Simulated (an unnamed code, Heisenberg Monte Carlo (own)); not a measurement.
# From J_ij to an ordering temperature, by hand: CoPd

The couplings of CoPd come from one DFT run. What ordering temperature do they give in mean field, and can the program's values be reproduced by hand?

Main program and level: unnamed code; PBEsol; plane-wave spin-polarised DFT, collinear, PAW, exchange couplings from one run's states; PAW set soft_1.

In doubt: couplings from runs with rigid moments are approximate, which bears on exchange couplings and what follows from them.

## Step 1: The starting structure

It takes space group R-3m (No. 166, trigonal). The conventional cell has a = 2.692 Å, b = 2.692 Å, c = 12.882 Å, α = 90.00°, β = 90.00°, γ = 120.00°. Nearest to Co lie 6 Pd at 2.65 Å and 6 Co at 2.69 Å. Pd has 6 Co at 2.65 Å and 6 Pd at 2.69 Å nearest. Farther neighbours are not listed.

Structure file:

```cif
data_structure
_symmetry_space_group_name_H-M 'P 1'
_symmetry_Int_Tables_number 1
_cell_length_a 4.5665
_cell_length_b 4.5665
_cell_length_c 4.5665
_cell_angle_alpha 34.284
_cell_angle_beta 34.284
_cell_angle_gamma 34.284
_cell_volume 26.95
loop_
_atom_site_label
_atom_site_type_symbol
_atom_site_fract_x
_atom_site_fract_y
_atom_site_fract_z
_atom_site_occupancy
Co1 Co 0.00000 0.00000 0.00000 1
Pd2 Pd 0.50000 0.50000 0.50000 1
```

## Step 2: The couplings

The input, input.yaml:

```yaml
crystal:
  lattice:
    - [1.3459330638, 0.7770748167, 4.2939193827]
    - [-1.3459330638, 0.7770748167, 4.2939193827]
    - [0.0, -1.5541496334, 4.2939193827]
  atoms:
    - { symbol: Co, position: [0.0, 0.0, 0.0], spin: 2.0 }
    - { symbol: Pd, position: [0.5, 0.5, 0.5] }
magnetization:
  spin_polarized: true
kpoints:
  mp_grid: { grid: [18, 18, 18] }
  band_path:
    path:
      - [0.0, 0.0, 0.0]
      - [0.5, 0.5, 0.5]
      - [0.8114996686, 0.1885003314, 0.5]
      - [0.5, -0.1885003314, 0.1885003314]
      - [0.5, 0.0, 0.0]
      - [0.0, 0.0, 0.0]
      - [0.3442501657, -0.3442501657, 0.0]
    npoints: 11
hamiltonian:
  xc: pbesol
  pseudopotentials: { kind: paw, paw: { folder: soft_1 }, xc_functional: pbe }
scf:
  occupations: { method: fermi_dirac, width: 0.1 }
  lower_state_search: "off"
output:
  write_bands: true
  eigenstates:
    nscf_kmesh: { grid: [18, 18, 18] }
    top_band: c36
    exchange_couplings: { magnetic: [{ species: Co }] }
checkpoint:
  read: ground.run
```

On the command line:

```
$ dft run input.yaml --threads 4 --pin off --max-ram 8192MiB --backend cpu --events-out ev --progress --plain --runs-dir out
```

Numbers of over 12 decimals in the logs are rounded to 6 here.

Log:

```text
Warning: checkpoint.read: basis.fft_grid_basis: the saved state records [[1, -1, 0], [0, 1, 0], [0, -1, 1]]; without it this run's FFT boxes would lie on [[1, 0, -1], [0, 1, -1], [0, 0, 1]]; this run lays them on the saved basis, on which the saved density and orbitals are stored
Engine: dft, aarch64-unknown-linux-gnu
Pseudopotentials: kind: paw
[...]
k-point 0 ↑: bands = [... 14 lower, 15.4229, 16.4605, 16.4605, 17.4347, 17.4347, 18.4912, 24.5059, 35.1861, ... 1 higher]
  k-point 1 ↑: bands = [... 14 lower, 15.4464, 16.4273, 16.4726, 16.9989, 17.4116, 19.0192, 24.5386, 35.2174, ... 1 higher]
  k-point 2 ↑: bands = [... 14 lower, 15.5143, 16.3043, 16.4172, 16.5129, 17.3454, 19.9098, 24.6534, 34.7507, ... 1 higher]
  k-point 579 ↓: bands = [... 14 lower, 16.9390, 17.0143, 17.6365, 17.6365, 18.4935, 18.4935, 31.6612, 33.6888, ... 1 higher]
[key lines of the parts left out:]
SCF converged after 2 iterations
Magnetization: 2.1940 μB (18.5970 up, 16.4030 down)
Free energy (F): -11999.469060 eV
Fermi energy:    18.247233 eV
```

The job ended after 38 min (4 threads of Arm Neoverse V2, shared host; peak memory 3.2 GiB; 2.5 h of CPU time).

This run about the ferromagnetic state, at constrained moments, gave the couplings below. The convention is E = −Σ J_ij e_i·e_j over ordered pairs of unit vectors, so every pair counts twice and J > 0 favours parallel moments. The Co atoms that carry the moments see the same couplings, so one of them stands for all; s is +1 for neighbours whose moment is parallel in this state and −1 for opposed ones.

```csv
distance (Å),neighbours z,s,J (meV)
2.69,6,+1,21.7
4.57,6,+1,5.71
4.66,6,+1,1.53
5.30,6,+1,-2.38
5.38,6,+1,0.337
5.95,12,+1,0.633
7.06,12,+1,0.186
7.12,12,+1,-0.237
7.56,6,+1,0.178
8.02,12,+1,0.0424
8.08,6,+1,0.00435
8.73,6,+1,0.134
```

Shells beyond 8.73 Å are left out: from this cut on the running sum stays, over the next shells, within 2.5 % of the sum out to 11.7 Å, so closeness to the program's value is partly built in; the exercise shows the formula.

## Step 3: The molecular field

Replace the neighbours of one spin by their thermal mean, ⟨e_j⟩ = s_j m ẑ. Since each pair enters the energy twice, the spin feels E = −h e_z with h = 2 J₀ m and J₀ = Σ z s J. A classical unit vector in this field has m = L(h/k_BT), and the Langevin function starts as L(x) ≈ x/3. A solution with m ≠ 0 first appears where 2 J₀/(3 k_BT) = 1.

| distance (Å) | z × s × J | term (meV) | running J₀ (meV) | 2 J₀/3k_B (K) |
| --- | --- | --- | --- | --- |
| 2.69 | 6 × (+1) × (21.7) | 130 | 130 | 1007 |
| 4.57 | 6 × (+1) × (5.71) | 34.3 | 164 | 1272 |
| 4.66 | 6 × (+1) × (1.53) | 9.18 | 174 | 1343 |
| 5.30 | 6 × (+1) × (-2.38) | -14.3 | 159 | 1233 |
| 5.38 | 6 × (+1) × (0.337) | 2.02 | 161 | 1249 |
| 5.95 | 12 × (+1) × (0.633) | 7.60 | 169 | 1307 |
| 7.06 | 12 × (+1) × (0.186) | 2.23 | 171 | 1325 |
| 7.12 | 12 × (+1) × (-0.237) | -2.84 | 168 | 1303 |
| 7.56 | 6 × (+1) × (0.178) | 1.07 | 169 | 1311 |
| 8.02 | 12 × (+1) × (0.0424) | 0.509 | 170 | 1315 |
| 8.08 | 6 × (+1) × (0.00435) | 0.0261 | 170 | 1315 |
| 8.73 | 6 × (+1) × (0.134) | 0.804 | 171 | 1321 |

With k_B = 0.08617 meV/K: T = 2 × 170.8 / (3 × 0.08617) = 1321 K. The program, summing all shells, gives 1347 K.

## Step 4: A magnon energy

A small precession e_i ∝ exp(iq·R_i) about the ferromagnet obeys ħω(q) = (2g/μ)[J(0) − J(q)], without damping, with g = 2, μ = 2.198 the moment in Bohr magnetons that a rotation carries, and J(q) = Σ J cos(q·R). At the point S0, q = (0.344, -0.344, 0.000) in fractions of the reciprocal vectors:

| distance (Å) | z | Σ cos(q·R) | (z − Σ cos) × J (meV) |
| --- | --- | --- | --- |
| 2.69 | 6 | -2.99 | 195 |
| 4.57 | 6 | -0.23 | 35.6 |
| 4.66 | 6 | 5.91 | 0.130 |
| 5.30 | 6 | 0.49 | -13.1 |
| 5.38 | 6 | -2.94 | 3.01 |
| 5.95 | 12 | 0.18 | 7.48 |
| 7.06 | 12 | -1.19 | 2.45 |
| 7.12 | 12 | -5.81 | -4.22 |
| 7.56 | 6 | -0.87 | 1.22 |
| 8.02 | 12 | 1.70 | 0.437 |
| 8.08 | 6 | 5.75 | 0.00110 |
| 8.73 | 6 | -0.23 | 0.835 |

The sum is 229 meV, so ħω = 4 × 228.8 / 2.198 = 417 meV. The program's branch has 427 meV there.

## Step 5: Spin-wave stiffness

For small q, 1 − cos(q·R) ≈ (q·R)²/2, and the mean over directions gives q²R²/6. So ħω = D q² with D = (4/μ) Σ z J R²/6 = 578 meV Å² from the listed shells; the program's fit gives 668 meV Å². The weight R² lets far shells count more here than in J₀, so the short table is less accurate for D.

## Step 6: A check against total energies

The energy of a collinear order is −Σ z s J a spin, with the signs s of that order. Summed by program over every pair out to 11.7 Å, against the free energies of self-consistent runs at a smearing of 0.1 eV (meV a magnetic atom, above «ferro +»; q in fractions of the reciprocal vectors of the smallest cell):

| typed order | from the couplings | self-consistent | largest moment (μB) |
| --- | --- | --- | --- |
| antiferro q=(1/2,1/2,1/2) +− | 66.6 | 79.5 | 1.93 |
| antiferro q=(0,0,1/2) +− | 181 | 197 | 1.77 |
| antiferro q=(0,1/2,1/2) +− | 237 | 245 | 1.70 |

## Step 7: What came out

```json
{"J₀ from the table": "171 meV", "mean-field temperature by hand": "1321 K", "mean-field temperature of the program": "1347 K", "magnon at S0, by hand and by the program": "417 and 427 meV", "spin-wave stiffness, by hand and by the program": "578 and 668 meV Å²"}
```

In words: The table gives J₀ = 171 meV and a mean-field temperature of 1321 K, 1.9 % from the program's value. Summed by distance, the neighbours at 2.69 Å support the order most, with 130 meV. The negative terms, 2 of 12, work against the order and lower J₀ by 17.1 meV together. The couplings miss the energies of the other orders by up to 16 %; leaving out the last 1 Å of pairs moves the sums by up to 2.87 meV. Fluctuations lower the estimate: 993 K by Tyablikov, 969 K by Monte Carlo (own code), smoothed heat-capacity peak and 1072 K by its susceptibility peak, against 1347 K in mean field.

**Limits.** In sibling runs with other settings (the kind of rotation and strain; 4 of 4 at rigid moments) the mean-field temperature, where this order stays the lowest by its couplings, runs from 1097 to 1177 K. This exercise is set only for crystals whose listed pairs give the program's mean-field value within 4 %, so that agreement is no test of the method. Temperatures are for classical spins of fixed length. The cell is a computed entry of a database, at its computed volume; whether it is the phase that this substance takes at low temperature was not checked, so the results belong to this structure alone. The self-consistent state leaves out spin–orbit coupling, though moments sit on 4d or 5d atoms. The program's own search for lower states was off in the run that this rests on.

[Logs and program files are shortened in this print: banners, set-up blocks, solver, clock and traceback lines can be left out without a mark of their own.]

[Logs are printed without paths, hosts, clocks, repeated set-up lines and the standing remarks that a program may print on its own settings, such as how far it seeks lower states.]

[Hosts, paths, dates, database ids (printed as entryN), source tags and the programs' standing remarks are cut or masked in the printed files.]

[Where a cell is said to come from a database of computed structures, the database is the Materials Project.]
